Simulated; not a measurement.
# Cost against accuracy in the optics of CdSe (Cadmoselite)

Settings are changed, step by step, from a base run on CdSe (Cadmoselite). The cell comes from an older database entry, whose edges can differ from later determinations, mostly by under a per cent.

Program: an electronic-structure code. Level of theory: DFT, PBE, plane-wave PAW, default files, scalar-relativistic, independent-particle optical response without local fields. Results are calculated unless marked as measured.

The database entry behind the starting cell differs from later determinations by our own check (inner coordinate of an old entry), so it need not match the best structure at ambient conditions.

In doubt: masses and optical values from hybrid runs of this build are listed as unsure, which bears on optical spectra.

### Step 1. Set-up

The structure is hexagonal, space group P6_3mc (No. 186). Conventional cell: a = 4.300 Å, b = 4.300 Å, c = 7.020 Å, α = 90.00°, β = 90.00°, γ = 120.00°. Cd has 4 Se at 2.61 to 2.70 Å nearest. Se has 4 Cd at 2.61 to 2.70 Å nearest. Farther neighbours and most contacts between anions are not listed.

### Step 2. Spectrum

With the density converged, the vertical transitions are summed over the zone.

Contents of input.yaml:

```yaml
crystal:
  lattice:
    - [4.3, 0.0, 0.0]
    - [-2.15, 3.7239092363, 0.0]
    - [0.0, 0.0, 7.02]
  atoms:
    - { symbol: Cd, position: [0.6666666667, 0.3333333333, 0.5] }
    - { symbol: Cd, position: [0.3333333333, 0.6666666667, 0.0] }
    - { symbol: Se, position: [0.6666666667, 0.3333333333, 0.885] }
    - { symbol: Se, position: [0.3333333333, 0.6666666667, 0.385] }
kpoints:
  mp_grid: { grid: [6, 6, 3] }
scf:
  occupations: { method: fixed }
hamiltonian:
  xc: pbe
  pseudopotentials: { kind: paw }
output:
  optics:
    e_range: [0, 20]
    de: 0.05
    sigma: 0.15
    nscf_kmesh: { grid: [9, 9, 4] }
    bands: { spectra_wanted_up_to: 20 }
```

Command:

```bash
$ dft run input.yaml --threads 4 --pin off --max-ram 8192MiB --backend cpu --events-out ev --progress --plain --runs-dir out
```

Numbers of over 12 decimals in the logs are rounded to 6 here.

Log:

```text
[...]
Crystal: 4 atoms, lattice volume = 112.410 Å³
Basis set: ecut = 420 eV, 2189 PW (Γ)
Bands: 44, of which v1, the nominal top of the filled ones, is band 36 counted from 1 (35 counted from 0)
[...]
Space group: P63mc (ITA 186), of the structure as read, at distance tolerance 4.8e-5 Å
k-points: 14 of 108 (time reversal used)
[...]
preconditioner: auto → Resta (q_TF=auto, 2.533 Å⁻¹)  ε∞=4.0  [insulator: Δε(μ)=0.690 eV  Ē_g=12.155 eV  n_scr=34 (ndim 8)  ℏωp=21.0 eV  f_vac=0.201  ε∞_Penn≈4.0]
[...]
SCF 1 converged in 10 iterations: F = -27449.505568 eV  dr2 = 3.75e-12
[...]
SCF converged after 10 iterations
Free energy (F): -27449.505568 eV
[...]
Fermi energy:    7.478893 eV
[...]
(head of the table of spectra)
# eps_inf(xx yy zz) = 7.864360 7.864360 7.834030
# eps_inf_bands = all
# eps_inf_summed_bands(xx yy zz) = 7.779044 7.779044 7.748532
# eps_inf_completed(xx yy zz) = 7.864360 7.864360 7.834030
# k_sum = mesh_cells
# eps2_relative_error = 0.0005
# eps_inf_relative_error = 0.0038
# f_sum_n_eff(xx yy zz) = 29.863584 29.863584 29.819203 of n_electrons = 72.000000
# f_sum_n_eff_momentum_only(xx yy zz) = 21.275704 21.275704 21.237128
# n_bands = 90
# n_bands_set_by = photon_energy
# valid_up_to_ev = 31.184515
# evaluated_top_ev = 135.350000
# all_electron_strengths = true
# band_completion = completed
# lanczos_steps = 6
# wanted_up_to_ev = 20.000000
# change_inside_cells = 0.0004 (estimated)
```

Elapsed: 2 min, on 4 threads of Arm Neoverse V1, shared host; peak memory 1.6 GiB.

Numbers from this step:

- electronic dielectric constant ε∞, mean over x, y and z (by symmetry where fewer were run): 7.854
- absorption onset, first axis (α over 10⁴ cm⁻¹, or the direct gap if that lies higher): 0.7749 eV
- main peak of Im epsilon, first axis: 6.221 eV
- centre of weight of the strongest loss peak in the window: 14.83 eV
- photocurrent from vertical transitions in a film 500 nm thick on a perfect mirror (two passes), AM1.5G, no front reflection, all carriers collected: 56.19 mA/cm²
- least direct gap on the mesh: 0.7017 eV
- bands summed: 90
- spectra valid up to: 31.18 eV
- program's estimate of the k-sum error in Im epsilon: 0.05 %
- electrons in the f-sum: 29.86

The Im ε by photon energy; read off at these points:

```csv
photon energy (eV),E ∥ x or y,E ∥ z
0.00,0,0
0.50,0.0183,0.0155
1.00,1.42,1.49
1.50,1.77,1.90
2.00,1.94,2.11
2.50,2.30,2.38
3.00,4.70,2.93
3.50,5.02,4.67
4.00,8.11,10.8
4.50,8.18,9.62
5.00,8.48,5.76
5.10,8.81,4.63
5.50,4.69,3.00
6.00,8.73,8.86
6.20,10.5,12.5
6.50,7.31,7.63
7.00,6.94,5.39
7.50,6.50,6.72
8.00,3.24,3.22
8.50,2.84,2.94
9.00,2.35,2.35
9.50,1.75,2.18
10.00,1.36,1.55
10.50,1.48,1.12
11.00,1.47,1.34
11.50,1.08,1.09
12.00,0.742,0.824
12.50,0.807,0.781
13.00,0.908,0.883
13.50,0.708,0.728
14.00,0.925,1.11
14.50,0.688,0.701
15.00,0.733,0.650
15.50,0.643,0.718
16.00,0.519,0.539
16.50,0.445,0.404
17.00,0.555,0.524
17.50,0.529,0.478
18.00,0.400,0.363
18.50,0.396,0.412
19.00,0.475,0.455
19.50,0.466,0.492
20.00,0.464,0.541
```

The most distinct maxima of the Im ε (E ∥ x or y) lie at 5.10 and 6.20 eV, the highest at 6.2 eV. 

### Step 3. Base functional on a coarse mesh, 5×5×3

To tell the functional's effect from that of the sum over k, the base functional is repeated as a sum at the points of a coarse mesh.

input.yaml, the sections that differ from step 2:

```yaml
kpoints:
  mp_grid: { grid: [4, 4, 2] }
scf:
  occupations: { method: fixed }
  n_extra_bands: 16
output:
  optics:
    e_range: [0, 12]
    de: 0.05
    sigma: 0.2
    nscf_kmesh: { grid: [5, 5, 3] }
    kdotp_interpolation: "off"
    bands: scf
# crystal, hamiltonian: as in step 2
```

Log:

```text
[...]
Crystal: 4 atoms, lattice volume = 112.410 Å³
Basis set: ecut = 420 eV, 2189 PW (Γ)
Bands: 52, of which v1, the nominal top of the filled ones, is band 36 counted from 1 (35 counted from 0)
[...]
k-points: 8 of 32
[...]
SCF 1 converged in 9 iterations: F = -27449.457261 eV  dr2 = 9.20e-12
[...]
SCF converged after 9 iterations
Free energy (F): -27449.457261 eV
[...]
Fermi energy:    7.491332 eV
[...]
(head of the table of spectra)
# eps_inf(xx yy zz) = 16.993639 16.993639 16.529455
# eps_inf_bands = summed_by_request
# eps_inf_summed_bands(xx yy zz) = 16.993639 16.993639 16.529455
# k_sum = mesh_points (output.optics.kdotp_interpolation: off)
# eps_inf_relative_error = 0.7854
# f_sum_n_eff(xx yy zz) = 19.512969 19.512969 19.007575 of n_electrons = 72.000000
# f_sum_n_eff_momentum_only(xx yy zz) = 16.062458 16.062458 15.588708
# n_bands = 52
# valid_up_to_ev = 12.323198
# evaluated_top_ev = 117.100000
# all_electron_strengths = true
```

Wall time 3.7 s (4 threads); peak memory 0.42 GiB; 12 s of CPU time.

Read-outs, printed or worked out from the files:

| Property | Result |
| --- | --- |
| electronic dielectric constant ε∞, mean over x, y and z (by symmetry where fewer were run) | 16.84 |
| least direct gap on the mesh | 0.6954 eV |
| bands summed | 52 |
| spectra valid up to | 12.32 eV |
| electrons in the f-sum | 19.51 |

The sum runs over mesh points 0.34 Å⁻¹ apart with no interpolation, so peaks are partly noise of the mesh, and static values can be far off.

The runs together, line E ∥ x or y. The Im ε, E ∥ x or y by photon energy; read off at these points:

```csv
photon energy (eV),base run,"base functional on a coarse mesh, 5×5×3"
0.00,0,0
0.50,0.0183,11.0
0.70,0.429,28.4
1.00,1.42,2.79
1.50,1.77,0
2.00,1.94,1.35
2.50,2.30,5.34
3.00,4.70,3.34
3.50,5.02,5.62
4.00,8.11,8.36
4.40,8.34,13.4
4.50,8.18,11.9
5.00,8.48,11.3
5.10,8.81,10.5
5.50,4.69,3.90
6.00,8.73,6.48
6.20,10.5,7.49
6.50,7.31,8.92
7.00,6.94,6.22
7.50,6.50,5.31
8.00,3.24,4.59
8.50,2.84,2.89
9.00,2.35,1.55
9.50,1.75,1.79
10.00,1.36,1.40
10.50,1.48,1.57
11.00,1.47,1.15
11.50,1.08,0.755
12.00,0.742,0.801
12.50,0.807,-
13.00,0.908,-
13.50,0.708,-
14.00,0.925,-
14.50,0.688,-
15.00,0.733,-
15.50,0.643,-
16.00,0.519,-
16.50,0.445,-
17.00,0.555,-
17.50,0.529,-
18.00,0.400,-
18.50,0.396,-
19.00,0.475,-
19.50,0.466,-
20.00,0.464,-
```

ε∞ goes from 7.85 to 16.8 and the least direct gap goes from 0.702 to 0.695 eV, in 3.1 % of the base run's time. The lines are 0.2 eV wide here and 0.15 eV there, which moves peaks by itself. This run lacks the estimate for the higher bands; the summed bands alone gave 7.77 in the other.

### Step 4. Hybrid HSE06

A hybrid functional mixes in exact exchange, which opens the gap towards quasiparticle values at a higher cost.

This step: DFT, HSE06, plane-wave PAW, default files, scalar-relativistic, independent-particle optical response without local fields.

Edit input.yaml of step 3 so:

```diff
@@ -16,3 +16,3 @@
 hamiltonian:
-  xc: pbe
+  xc: hse06
   pseudopotentials: { kind: paw }
@@ -24,3 +24,2 @@
     nscf_kmesh: { grid: [5, 5, 3] }
-    kdotp_interpolation: "off"
     bands: scf
```

Log:

```text
[...]
Crystal: 4 atoms, lattice volume = 112.410 Å³
Basis set: ecut = 420 eV, 2189 PW (Γ)
Bands: 52, of which v1, the nominal top of the filled ones, is band 36 counted from 1 (35 counted from 0)
[...]
k-points: 8 of 32
[...]
SCF 4 converged in 4 iterations: F = -27460.198449 eV  dr2 = 1.60e-12
[...]
Free energy (F): -27460.198449 eV
[...]
Fermi energy:    6.901169 eV
[...]
(head of the table of spectra)
# eps_inf(xx yy zz) = 6.320138 6.320138 6.148593
# eps_inf_bands = summed_by_request
# eps_inf_summed_bands(xx yy zz) = 6.320138 6.320138 6.148593
# k_sum = mesh_points (a hybrid's exchange is known at the k-points alone)
# f_sum_n_eff(xx yy zz) = 21.209428 21.209428 20.772980 of n_electrons = 72.000000
# f_sum_n_eff_momentum_only(xx yy zz) = 13.874496 13.874496 13.520377
# n_bands = 52
# valid_up_to_ev = 8.631469
# loss_band_truncation_warned_of = loss_summed_bands_xx loss_summed_bands_yy
# evaluated_top_ev = 123.500000
# all_electron_strengths = true
```

It took 5.5 min on 4 threads; peak memory 1.3 GiB; 21 min of CPU time.

This step gave:

```
electronic dielectric constant ε∞, mean over x, y and z (by symmetry where fewer were run) : 6.263
least direct gap on the mesh                                                               : 1.659 eV
spectra valid up to                                                                        : 8.631 eV
electrons in the f-sum                                                                     : 21.21
```

The sum runs over mesh points 0.34 Å⁻¹ apart with no interpolation, so peaks are partly noise of the mesh, and static values can be far off.

The runs together, line E ∥ x or y. The Im ε, E ∥ x or y by photon energy; read off at these points:

```csv
photon energy (eV),yardstick,hybrid HSE06
0.00,0,0
0.50,11.0,0
0.70,28.4,0
1.00,2.79,1.2e-4
1.50,0,3.42
2.00,1.35,0.361
2.50,5.34,3.4e-5
3.00,3.34,1.54
3.50,5.62,3.84
3.85,11.2,4.90
4.00,8.36,3.29
4.40,13.4,4.36
4.50,11.9,4.65
5.00,11.3,7.65
5.50,3.90,11.5
6.00,6.48,8.90
6.10,6.84,10.0
6.50,8.92,3.59
6.60,9.07,4.44
7.00,6.22,4.88
7.50,5.31,7.79
8.00,4.59,5.88
8.50,2.89,5.23
9.00,1.55,-
9.50,1.79,-
10.00,1.40,-
10.50,1.57,-
11.00,1.15,-
11.50,0.755,-
12.00,0.801,-
```

Against “base functional on a coarse mesh, 5×5×3”: ε∞ goes from 16.8 to 6.26 and the least direct gap goes from 0.695 to 1.66 eV, at 89 times that run's time.

### Step 5. Functional LDA

Another local or semilocal functional on the same cell shows how much of the result is the choice of functional.

This step: DFT, LDA, plane-wave PAW, default files, scalar-relativistic, independent-particle optical response without local fields.

Edit input.yaml of step 4 so:

```diff
@@ -11,8 +11,7 @@
 kpoints:
-  mp_grid: { grid: [4, 4, 2] }
+  mp_grid: { grid: [6, 6, 3] }
 scf:
   occupations: { method: fixed }
-  n_extra_bands: 16
 hamiltonian:
-  xc: hse06
+  xc: lda
   pseudopotentials: { kind: paw }
@@ -20,6 +19,6 @@
   optics:
-    e_range: [0, 12]
+    e_range: [0, 20]
     de: 0.05
-    sigma: 0.2
-    nscf_kmesh: { grid: [5, 5, 3] }
-    bands: scf
+    sigma: 0.15
+    nscf_kmesh: { grid: [9, 9, 4] }
+    bands: { spectra_wanted_up_to: 20 }
```

Log:

```text
[...]
Crystal: 4 atoms, lattice volume = 112.410 Å³
Basis set: ecut = 420 eV, 2189 PW (Γ)
Bands: 44, of which v1, the nominal top of the filled ones, is band 36 counted from 1 (35 counted from 0)
[...]
k-points: 14 of 108 (time reversal used)
[...]
SCF 1 converged in 10 iterations: F = -27004.418860 eV  dr2 = 4.50e-12
[...]
SCF converged after 10 iterations
Free energy (F): -27004.418860 eV
[...]
Fermi energy:    7.156418 eV
[...]
(head of the table of spectra)
# eps_inf(xx yy zz) = 9.006976 9.006976 8.964814
# eps_inf_bands = all
# eps_inf_summed_bands(xx yy zz) = 8.921620 8.921620 8.879256
# eps_inf_completed(xx yy zz) = 9.006976 9.006976 8.964814
# k_sum = mesh_cells
# eps2_relative_error = 0.0007
# eps_inf_relative_error = 0.0037
# f_sum_n_eff(xx yy zz) = 29.954419 29.954419 29.907031 of n_electrons = 72.000000
# f_sum_n_eff_momentum_only(xx yy zz) = 21.353964 21.353964 21.318150
# n_bands = 90
# n_bands_set_by = photon_energy
# valid_up_to_ev = 31.043209
# evaluated_top_ev = 134.900000
# all_electron_strengths = true
# band_completion = completed
# lanczos_steps = 6
# wanted_up_to_ev = 20.000000
# change_inside_cells = 0.0004 (estimated)
```

It took 2 min on 4 threads; peak memory 1.6 GiB; 8 min of CPU time.

This step gave:

```
electronic dielectric constant ε∞, mean over x, y and z (by symmetry where fewer were run)                                                          : 8.993
absorption onset, first axis (α over 10⁴ cm⁻¹, or the direct gap if that lies higher)                                                               : 0.5338 eV
main peak of Im epsilon, first axis                                                                                                                 : 6.084 eV
centre of weight of the strongest loss peak in the window                                                                                           : 14.67 eV
photocurrent from vertical transitions in a film 500 nm thick on a perfect mirror (two passes), AM1.5G, no front reflection, all carriers collected : 63.64 mA/cm²
least direct gap on the mesh                                                                                                                        : 0.4274 eV
bands summed                                                                                                                                        : 90
spectra valid up to                                                                                                                                 : 31.04 eV
program's estimate of the k-sum error in Im epsilon                                                                                                 : 0.07 %
electrons in the f-sum                                                                                                                              : 29.95
```

The runs together, line E ∥ x or y. Im ε, E ∥ x or y against photon energy; read off at these points:

```csv
photon energy (eV),base run,functional LDA
0.00,0,0
0.50,0.0183,0.977
1.00,1.42,1.96
1.50,1.77,2.09
2.00,1.94,2.27
2.50,2.30,3.15
3.00,4.70,5.01
3.50,5.02,6.43
4.00,8.11,8.07
4.50,8.18,7.86
5.00,8.48,8.80
5.10,8.81,7.41
5.50,4.69,5.21
6.00,8.73,10.3
6.10,9.80,10.7
6.20,10.5,9.78
6.50,7.31,6.98
7.00,6.94,6.77
7.50,6.50,6.08
8.00,3.24,2.90
8.50,2.84,2.75
9.00,2.35,2.13
9.50,1.75,1.59
10.00,1.36,1.39
10.50,1.48,1.59
11.00,1.47,1.37
11.50,1.08,0.897
12.00,0.742,0.715
12.50,0.807,0.884
13.00,0.908,0.783
13.50,0.708,0.802
14.00,0.925,0.864
14.50,0.688,0.665
15.00,0.733,0.743
15.50,0.643,0.628
16.00,0.519,0.494
16.50,0.445,0.453
17.00,0.555,0.598
17.50,0.529,0.508
18.00,0.400,0.392
18.50,0.396,0.411
19.00,0.475,0.493
19.50,0.466,0.433
20.00,0.464,0.474
```

ε∞ goes from 7.85 to 8.99, the least direct gap goes from 0.702 to 0.427 eV, the onset goes from 0.775 to 0.534 eV and the main peak goes from 6.22 to 6.08 eV, at about the same cost.

[end of part 1 of 2]

[Logs are printed without paths, hosts, clocks, repeated set-up lines and the standing remarks that a program may print on its own settings, such as how far it seeks lower states.]

[Hosts, paths, dates, database ids (printed as entryN), source tags and the programs' standing remarks are cut or masked in the printed files.]
